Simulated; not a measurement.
# Preparing Li9S3N (Pm-3m) as a host crystal, part 3 of 3

Aim: the runs on the perfect crystal Li9S3N (Pm-3m) that a defect calculation needs first.

Plane-wave PAW DFT, PBEsol; single point of the host's primitive cell on a dense mesh (the session's first sound run).

So far: Starting point; Primitive cell on a dense mesh; Self-consistent run; Defect free supercell relaxed from its symmetric sites.

## 5. Defect free supercell relaxed from displaced atoms

This step: plane-wave PAW DFT, PBEsol; relaxation of the defect-free supercell from random displacements, a test of the host's stability.

File pristine.rattled/input.yaml:

```yaml
crystal:
  lattice:
    - [10.9094560367, 5.4547280184, 0.0]
    - [-5.4547280184, 5.4547280184, 0.0]
    - [0.0, 0.0, 10.9094560367]
  atoms:
    - { symbol: Li, position: [0.0, 0.2169627367, 0.3915186316] }
    - { symbol: Li, position: [0.3333333333, 0.8836294034, 0.3915186316] }
    - { symbol: Li, position: [0.6666666667, 0.55029607, 0.3915186316] }
    - { symbol: Li, position: [0.1446418244, 0.0723209122, 0.1084813684] }
    - { symbol: Li, position: [0.4779751577, 0.7389875789, 0.1084813684] }
    - { symbol: Li, position: [0.8113084911, 0.4056542455, 0.1084813684] }
    - { symbol: Li, position: [0.1886915089, 0.5943457545, 0.3915186316] }
    - { symbol: Li, position: [0.5220248423, 0.2610124211, 0.3915186316] }
    - { symbol: Li, position: [0.8553581756, 0.9276790878, 0.3915186316] }
    - { symbol: Li, position: [0.0, 0.7830372633, 0.1084813684] }
    - { symbol: Li, position: [0.3333333333, 0.44970393, 0.1084813684] }
    - { symbol: Li, position: [0.6666666667, 0.1163705966, 0.1084813684] }
    - { symbol: Li, position: [0.0, 0.2169627367, 0.1084813684] }
    - { symbol: Li, position: [0.3333333333, 0.8836294034, 0.1084813684] }
    - { symbol: Li, position: [0.6666666667, 0.55029607, 0.1084813684] }
    - { symbol: Li, position: [0.1886915089, 0.5943457545, 0.1084813684] }
    - { symbol: Li, position: [0.5220248423, 0.2610124211, 0.1084813684] }
    - { symbol: Li, position: [0.8553581756, 0.9276790878, 0.1084813684] }
    - { symbol: Li, position: [0.0, 0.5, 0.25] }
    - { symbol: Li, position: [0.3333333333, 0.1666666667, 0.25] }
    - { symbol: Li, position: [0.6666666667, 0.8333333333, 0.25] }
    - { symbol: Li, position: [0.0, 0.7830372633, 0.3915186316] }
    - { symbol: Li, position: [0.3333333333, 0.44970393, 0.3915186316] }
    - { symbol: Li, position: [0.6666666667, 0.1163705966, 0.3915186316] }
    - { symbol: Li, position: [0.1446418244, 0.0723209122, 0.3915186316] }
    - { symbol: Li, position: [0.4779751577, 0.7389875789, 0.3915186316] }
    - { symbol: Li, position: [0.8113084911, 0.4056542455, 0.3915186316] }
    - { symbol: S, position: [0.0, 0.5, 0.0] }
    - { symbol: S, position: [0.3333333333, 0.1666666667, 0.0] }
    - { symbol: S, position: [0.6666666667, 0.8333333333, 0.0] }
    - { symbol: S, position: [0.1666666667, 0.3333333333, 0.25] }
    - { symbol: S, position: [0.5, 0.0, 0.25] }
    - { symbol: S, position: [0.8333333333, 0.6666666667, 0.25] }
    - { symbol: S, position: [0.1666666667, 0.8333333333, 0.25] }
    - { symbol: S, position: [0.5, 0.5, 0.25] }
    - { symbol: S, position: [0.8333333333, 0.1666666667, 0.25] }
    - { symbol: "N", position: [0.0, 0.0, 0.0] }
    - { symbol: "N", position: [0.3333333333, 0.6666666667, 0.0] }
    - { symbol: "N", position: [0.6666666667, 0.3333333333, 0.0] }
    - { symbol: Li, position: [0.0, 0.2169627367, 0.8915186316] }
    - { symbol: Li, position: [0.3333333333, 0.8836294034, 0.8915186316] }
    - { symbol: Li, position: [0.6666666667, 0.55029607, 0.8915186316] }
    - { symbol: Li, position: [0.1446418244, 0.0723209122, 0.6084813684] }
    - { symbol: Li, position: [0.4779751577, 0.7389875789, 0.6084813684] }
    - { symbol: Li, position: [0.8113084911, 0.4056542455, 0.6084813684] }
    - { symbol: Li, position: [0.1886915089, 0.5943457545, 0.8915186316] }
    - { symbol: Li, position: [0.5220248423, 0.2610124211, 0.8915186316] }
    - { symbol: Li, position: [0.8553581756, 0.9276790878, 0.8915186316] }
    - { symbol: Li, position: [0.0, 0.7830372633, 0.6084813684] }
    - { symbol: Li, position: [0.3333333333, 0.44970393, 0.6084813684] }
    - { symbol: Li, position: [0.6666666667, 0.1163705966, 0.6084813684] }
    - { symbol: Li, position: [0.0, 0.2169627367, 0.6084813684] }
    - { symbol: Li, position: [0.3333333333, 0.8836294034, 0.6084813684] }
    - { symbol: Li, position: [0.6666666667, 0.55029607, 0.6084813684] }
    - { symbol: Li, position: [0.1886915089, 0.5943457545, 0.6084813684] }
    - { symbol: Li, position: [0.5220248423, 0.2610124211, 0.6084813684] }
    - { symbol: Li, position: [0.8553581756, 0.9276790878, 0.6084813684] }
    - { symbol: Li, position: [0.0, 0.5, 0.75] }
    - { symbol: Li, position: [0.3333333333, 0.1666666667, 0.75] }
    - { symbol: Li, position: [0.6666666667, 0.8333333333, 0.75] }
    - { symbol: Li, position: [0.0, 0.7830372633, 0.8915186316] }
    - { symbol: Li, position: [0.3333333333, 0.44970393, 0.8915186316] }
    - { symbol: Li, position: [0.6666666667, 0.1163705966, 0.8915186316] }
    - { symbol: Li, position: [0.1446418244, 0.0723209122, 0.8915186316] }
    - { symbol: Li, position: [0.4779751577, 0.7389875789, 0.8915186316] }
    - { symbol: Li, position: [0.8113084911, 0.4056542455, 0.8915186316] }
    - { symbol: S, position: [0.0, 0.5, 0.5] }
    - { symbol: S, position: [0.3333333333, 0.1666666667, 0.5] }
    - { symbol: S, position: [0.6666666667, 0.8333333333, 0.5] }
    - { symbol: S, position: [0.1666666667, 0.3333333333, 0.75] }
    - { symbol: S, position: [0.5, 0.0, 0.75] }
    - { symbol: S, position: [0.8333333333, 0.6666666667, 0.75] }
    - { symbol: S, position: [0.1666666667, 0.8333333333, 0.75] }
    - { symbol: S, position: [0.5, 0.5, 0.75] }
    - { symbol: S, position: [0.8333333333, 0.1666666667, 0.75] }
    - { symbol: "N", position: [0.0, 0.0, 0.5] }
    - { symbol: "N", position: [0.3333333333, 0.6666666667, 0.5] }
    - { symbol: "N", position: [0.6666666667, 0.3333333333, 0.5] }
basis:
  ecutwfc: 420
  xc_grid: 2
hamiltonian:
  xc: pbesol
kpoints:
  mp_grid: { grid: [1, 1, 1] }
scf:
  occupations: { method: fermi_dirac, width: 0.01 }
  max_iter: 80
output:
  forces: true
relax:
  f_tol: 0.01
  max_steps: 120
  random_displacement: { amplitude: 0.08, seed: 57 }
checkpoint:
  write: "../pristine.rattled.run"
  compress: false
  write_wavefunctions: false
  write_every: 100000
```

Launch:

```console
dft run input.yaml --threads 4 --pin off --max-ram 7536MiB --backend cpu --events-out ev --progress --plain --runs-dir out
```

Numbers of over 12 decimals in the logs are rounded to 6 here.

Output:

```text
[...]
Crystal: 78 atoms, lattice volume = 973.802 Å³
Basis set: ecut = 420 eV, 19067 PW (Γ), exchange–correlation on 180×108×150 points (8 copies of the dense FFT grid, shifted against one another)
Bands: 228, of which v1, the nominal top of the filled ones, is band 150 counted from 1 (149 counted from 0)
Symmetry: 1 space group operations
k-points: 1
[...]
SCF iter   1: F=—  HF=-29240.046050 eV  |F-HF|=—  |Δ(HF+E_count)|=         —  Δρ=4.43e-3  dr2=1.78e-1  ethr=1.77e-3  ⟨swp⟩=7.0  Hψ=1084  notcnv=0  defer=43
[...]
SCF iter   6: F=-29239.953630 eV  HF=-29239.953630 eV  |F-HF|=2.20e-7  |Δ(HF+E_count)|=   2.15e-7  Δρ=6.00e-6  dr2=4.68e-7  ethr=8.33e-10  ⟨swp⟩=3.0  Hψ=532  notcnv=0
SCF 1 converged in 6 iterations: F = -29239.953630 eV  dr2 = 4.68e-7
[...]
relax step   1: F+E_penalty+E_count = -29239.95362961 eV  Δ(F+E_penalty+E_count) = +0.000e0 eV  max|allowed force component| = 7.374e-1 eV/Å  Δτ_max = 0.0000 Å  (6 SCF iters, dr2 threshold 2.50e-6 eV, accepted)
[...]
relax step   2: F+E_penalty+E_count = -29240.84772403 eV  Δ(F+E_penalty+E_count) = -8.941e-1 eV  max|allowed force component| = 3.790e-1 eV/Å  Δτ_max = 0.0938 Å  (6 SCF iters, dr2 threshold 3.40e-5 eV, accepted)
relax step   3: F+E_penalty+E_count = -29241.05346441 eV  Δ(F+E_penalty+E_count) = -2.057e-1 eV  max|allowed force component| = 4.899e-2 eV/Å  Δτ_max = 0.0859 Å  (6 SCF iters, dr2 threshold 8.98e-6 eV, accepted)
relax step   4: F+E_penalty+E_count = -29241.05961530 eV  Δ(F+E_penalty+E_count) = -6.151e-3 eV  max|allowed force component| = 1.298e-2 eV/Å  Δτ_max = 0.0116 Å  (6 SCF iters, dr2 threshold 1.50e-7 eV, accepted)
relax step   5: F+E_penalty+E_count = -29241.05572944 eV  Δ(F+E_penalty+E_count) = +3.886e-3 eV  max|allowed force component| = 3.625e-2 eV/Å  Δτ_max = 0.0169 Å  (6 SCF iters, rejected (line search))
SCF iter   1: F=—  HF=-29241.061339 eV  |F-HF|=—  |Δ(HF+E_count)|=         —  Δρ=5.20e-4  dr2=2.35e-3  ethr=6.87e-6  ⟨swp⟩=3.0  Hψ=373  notcnv=0  defer=74
[...]
SCF iter   6: F=-29241.060592 eV  HF=-29241.060592 eV  |F-HF|=6.40e-10  |Δ(HF+E_count)|=   5.74e-9  Δρ=4.00e-7  dr2=1.35e-9  ethr=8.86e-12  ⟨swp⟩=2.0  Hψ=482  notcnv=0
SCF 6 converged in 6 iterations: F = -29241.060592 eV  dr2 = 1.35e-9
relax step   6: F+E_penalty+E_count = -29241.06059219 eV  Δ(F+E_penalty+E_count) = -9.769e-4 eV  max|allowed force component| = 8.197e-3 eV/Å  Δτ_max = 0.0083 Å  (6 SCF iters, accepted)
SCF converged after 6 iterations
Free energy (F): -29241.060592 eV
[...]
Internal energy: -29241.060592 eV  (E = F + TS)
E sigma→0 (E₀):  -29241.060592 eV
Fermi energy:    4.906681 eV
[...]
--- Forces (eV/Å), atoms counted from 1 ---
  atom   1  Li     0.00163918    -0.00441738     0.00216667
  atom   2  Li     0.00038780    -0.00018027     0.00077933
  atom   3  Li     0.00115015    -0.00193299     0.00094142
  atom   4  Li    -0.00178774    -0.00491119     0.00043689
  atom   5  Li     0.00005471    -0.00009461    -0.00062272
  atom   6  Li    -0.00064420    -0.00326299    -0.00157109
  atom   7  Li    -0.00093418     0.00209173    -0.00025980
  atom   8  Li    -0.00112004     0.00011424    -0.00209184
  atom   9  Li    -0.00007235     0.00117086     0.00025055
  atom  10  Li    -0.00052251     0.00079769    -0.00146578
  atom  11  Li     0.00073221     0.00411636     0.00056622
  atom  12  Li    -0.00044714     0.00191982     0.00172549
  atom  13  Li     0.00079929     0.00132541    -0.00513808
  atom  14  Li    -0.00146205     0.00034121     0.00299751
  atom  15  Li     0.00149699     0.00206555     0.00178420
  atom  16  Li    -0.00200464    -0.00214936    -0.00076927
  atom  17  Li    -0.00175237    -0.00200091     0.00024588
  atom  18  Li     0.00078368     0.00025493     0.00252682
  atom  19  Li    -0.00166980    -0.00293023    -0.00008957
  atom  20  Li     0.00098977    -0.00047792     0.00051931
  atom  21  Li    -0.00134934    -0.00377677    -0.00121105
  atom  22  Li     0.00144406    -0.00186595    -0.00291872
  atom  23  Li     0.00188336    -0.00184090     0.00132998
  atom  24  Li     0.00114719    -0.00180625    -0.00164517
  atom  25  Li    -0.00084562    -0.00025722     0.00342196
  atom  26  Li     0.00023199     0.00119891    -0.00063177
  atom  27  Li    -0.00105543    -0.00012058     0.00202062
  atom  28  S      0.00819654    -0.00157531    -0.00144814
  atom  29  S      0.00101439     0.00346564     0.00387787
  atom  30  S     -0.00082227    -0.00034122    -0.00169598
  atom  31  S      0.00131383     0.00506547    -0.00067294
  atom  32  S     -0.00148692     0.00000569    -0.00151202
  atom  33  S     -0.00457218     0.00183139     0.00254662
  atom  34  S      0.00523017     0.00334955     0.00080507
  atom  35  S     -0.00115337    -0.00110647    -0.00034930
  atom  36  S      0.00117685     0.00138365     0.00125178
  atom  37  N     -0.00340076     0.00373708    -0.00120058
  atom  38  N      0.00240428     0.00113426     0.00105530
  atom  39  N     -0.00182375    -0.00243915     0.00004722
  atom  40  Li     0.00010993    -0.00333369    -0.00142469
[...]
atom  67  S     -0.00002034     0.00393340     0.00118925
  atom  68  S     -0.00066813     0.00078009    -0.00337085
  atom  69  S      0.00362380    -0.00108999     0.00168537
  atom  70  S     -0.00455951     0.00013965     0.00251757
  atom  71  S      0.00210098     0.00076394     0.00297261
  atom  72  S     -0.00691439     0.00447717    -0.00262257
  atom  73  S      0.00202947    -0.00278344    -0.00023618
  atom  74  S      0.00043283     0.00038254     0.00100163
  atom  75  S      0.00564537    -0.00284785     0.00252422
  atom  76  N     -0.00039739    -0.00060510     0.00075290
  atom  77  N     -0.00009904    -0.00078353    -0.00200125
  atom  78  N     -0.00084627     0.00208315     0.00067486
  max |Σ_I F_I| component: 1.10e-5 eV/Å
--- Relaxed structure (6 steps of the walk, 5 accepted, 0 SCFs on fresh bases) ---
  F+E_penalty+E_count = -29241.06059219 eV   max|allowed force component| = 8.197e-3 eV/Å
  atoms:
    - { symbol: Li, position: [-0.000306, 0.217735, 0.393678] }
    - { symbol: Li, position: [0.333009, 0.884094, 0.393462] }
    - { symbol: Li, position: [0.666391, 0.550877, 0.393450] }
    - { symbol: Li, position: [0.143975, 0.072070, 0.109874] }
    - { symbol: Li, position: [0.477035, 0.738243, 0.110381] }
    - { symbol: Li, position: [0.810402, 0.405228, 0.110389] }
    - { symbol: Li, position: [0.188960, 0.594325, 0.391654] }
    - { symbol: Li, position: [0.522351, 0.261033, 0.391658] }
    - { symbol: Li, position: [0.855770, 0.927786, 0.391470] }
    - { symbol: Li, position: [-0.000227, 0.782367, 0.108506] }
    - { symbol: Li, position: [0.332889, 0.448412, 0.107984] }
    - { symbol: Li, position: [0.666386, 0.115274, 0.107969] }
    - { symbol: Li, position: [-0.000429, 0.217217, 0.108633] }
    - { symbol: Li, position: [0.333156, 0.884278, 0.107951] }
    - { symbol: Li, position: [0.666278, 0.550895, 0.108049] }
    - { symbol: Li, position: [0.189156, 0.594596, 0.110327] }
    - { symbol: Li, position: [0.522463, 0.261076, 0.110273] }
    - { symbol: Li, position: [0.855522, 0.927574, 0.109806] }
    - { symbol: Li, position: [2.1400370544211178e-5, 0.500268, 0.250852] }
    - { symbol: Li, position: [0.333176, 0.166534, 0.250884] }
    - { symbol: Li, position: [0.666738, 0.833681, 0.250968] }
    - { symbol: Li, position: [-0.000265, 0.782078, 0.393813] }
    - { symbol: Li, position: [0.333022, 0.448781, 0.393479] }
    - { symbol: Li, position: [0.666401, 0.115501, 0.393635] }
    - { symbol: Li, position: [0.143681, 0.071822, 0.391294] }
    - { symbol: Li, position: [0.477089, 0.738405, 0.391522] }
    - { symbol: Li, position: [0.810449, 0.405119, 0.391402] }
    - { symbol: S, position: [-0.000314, 0.499892, 0.001105] }
    - { symbol: S, position: [0.333004, 0.166369, 0.000642] }
    - { symbol: S, position: [0.666391, 0.833124, 0.000751] }
    - { symbol: S, position: [0.166301, 0.333051, 0.250870] }
    - { symbol: S, position: [0.499724, -0.000261, 0.250859] }
    - { symbol: S, position: [0.833088, 0.666447, 0.250842] }
    - { symbol: S, position: [0.166326, 0.833148, 0.250857] }
    - { symbol: S, position: [0.499644, 0.499605, 0.250836] }
    - { symbol: S, position: [0.832889, 0.166200, 0.250849] }
    - { symbol: N, position: [-0.000285, -0.000233, 0.000850] }
    - { symbol: N, position: [0.333002, 0.666382, 0.000849] }
    - { symbol: N, position: [0.666431, 0.333160, 0.000868] }
    - { symbol: Li, position: [-0.000190, 0.217883, 0.893986] }
    - { symbol: Li, position: [0.332869, 0.884013, 0.893397] }
    - { symbol: Li, position: [0.666559, 0.550884, 0.893470] }
    - { symbol: Li, position: [0.143857, 0.071861, 0.610014] }
    - { symbol: Li, position: [0.477005, 0.738421, 0.610213] }
    - { symbol: Li, position: [0.810477, 0.405048, 0.610156] }
    - { symbol: Li, position: [0.188925, 0.594124, 0.891635] }
    - { symbol: Li, position: [0.522323, 0.261233, 0.891636] }
    - { symbol: Li, position: [0.855873, 0.927940, 0.891111] }
    - { symbol: Li, position: [-0.000318, 0.782138, 0.608324] }
    - { symbol: Li, position: [0.332987, 0.448523, 0.608095] }
    - { symbol: Li, position: [0.666324, 0.115215, 0.608195] }
    - { symbol: Li, position: [-0.000246, 0.217441, 0.608372] }
    - { symbol: Li, position: [0.333024, 0.884206, 0.608040] }
    - { symbol: Li, position: [0.666490, 0.550878, 0.608042] }
    - { symbol: Li, position: [0.189061, 0.594418, 0.610349] }
    - { symbol: Li, position: [0.522459, 0.261331, 0.610320] }
    - { symbol: Li, position: [0.855615, 0.927789, 0.610160] }
    - { symbol: Li, position: [-0.000180, 0.499922, 0.750932] }
    - { symbol: Li, position: [0.332992, 0.166404, 0.750925] }
    - { symbol: Li, position: [0.666245, 0.832846, 0.750953] }
    - { symbol: Li, position: [-0.000328, 0.781789, 0.894015] }
    - { symbol: Li, position: [0.333172, 0.448861, 0.893404] }
    - { symbol: Li, position: [0.666393, 0.115564, 0.893427] }
    - { symbol: Li, position: [0.143523, 0.071618, 0.891111] }
    - { symbol: Li, position: [0.477074, 0.738617, 0.891689] }
    - { symbol: Li, position: [0.810540, 0.405070, 0.891651] }
    - { symbol: S, position: [-0.000299, 0.499729, 0.500833] }
    - { symbol: S, position: [0.333051, 0.166420, 0.500893] }
    - { symbol: S, position: [0.666362, 0.833150, 0.500814] }
    - { symbol: S, position: [0.166448, 0.333064, 0.750849] }
    - { symbol: S, position: [0.499623, -0.000186, 0.750808] }
    - { symbol: S, position: [0.833158, 0.666259, 0.750913] }
    - { symbol: S, position: [0.166293, 0.833009, 0.750871] }
    - { symbol: S, position: [0.499805, 0.499947, 0.750830] }
    - { symbol: S, position: [0.833075, 0.166605, 0.750853] }
    - { symbol: N, position: [-0.000275, -0.000170, 0.500873] }
    - { symbol: N, position: [0.333018, 0.666398, 0.500875] }
    - { symbol: N, position: [0.666405, 0.333105, 0.500842] }
```

Run time: 17 s. Hardware: 4 threads of Intel Xeon Platinum 8488C (Sapphire Rapids), shared host; peak memory 1.1 GiB.

Relaxation path:

| step | energy less that of the first step (eV) | largest force component (eV/Å) |
| --- | --- | --- |
| 1 | 0.0000 | 0.7374 |
| 2 | -0.8941 | 0.3790 |
| 3 | -1.0998 | 0.0490 |
| 4 | -1.1060 | 0.0130 |
| 5 | -1.1021 | 0.0363 |
| 6 | -1.1070 | 0.0082 |

Relaxation step 5 was tried and not accepted.

The atoms that moved most (Å, from the sites as typed, ahead of the random displacement, the mean shift of all atoms taken out):

```
atom      dx      dy      dz  length
Li61   0.005  -0.006   0.018   0.019
Li40  -0.005   0.007   0.017   0.019
Li64  -0.007  -0.007  -0.014   0.017
Li11   0.004  -0.007  -0.015   0.017
Li22   0.004  -0.004   0.016   0.017
Li48   0.006   0.007  -0.014   0.017
Li12   0.005  -0.005  -0.015   0.016
Li14  -0.004   0.005  -0.015   0.016
```

The relaxation ends 14 meV an atom lower than the displaced start, with a largest force component of 0.0082 eV/Å.

## 6. Results

```
supercell relaxed in its symmetry less the displaced and relaxed one : 0.000 eV
energy an atom at the zone centre alone less that on the dense mesh  : 0.038 eV
```

In words: Step 5: The energy fell by 1.107 eV from the randomly displaced start; against the sites as typed, Li61 ends farthest off, by 0.02 Å, once the mean shift is taken out. The displaced cell ends within 0.01 eV of the symmetric one relaxed in its symmetry, so no lower structure shows in this supercell. All at zero temperature.

[Logs are printed without paths, hosts, clocks, repeated set-up lines and the standing remarks that a program may print on its own settings, such as how far it seeks lower states.]

[Hosts, paths, dates, database ids (printed as entryN), source tags and the programs' standing remarks are cut or masked in the printed files.]

[Runs of the host that timed out are not shown.]

[For some hosts the program warned that the k-mesh of the response run may be too coarse for force constants and the static dielectric constant; such warnings are not always shown.]
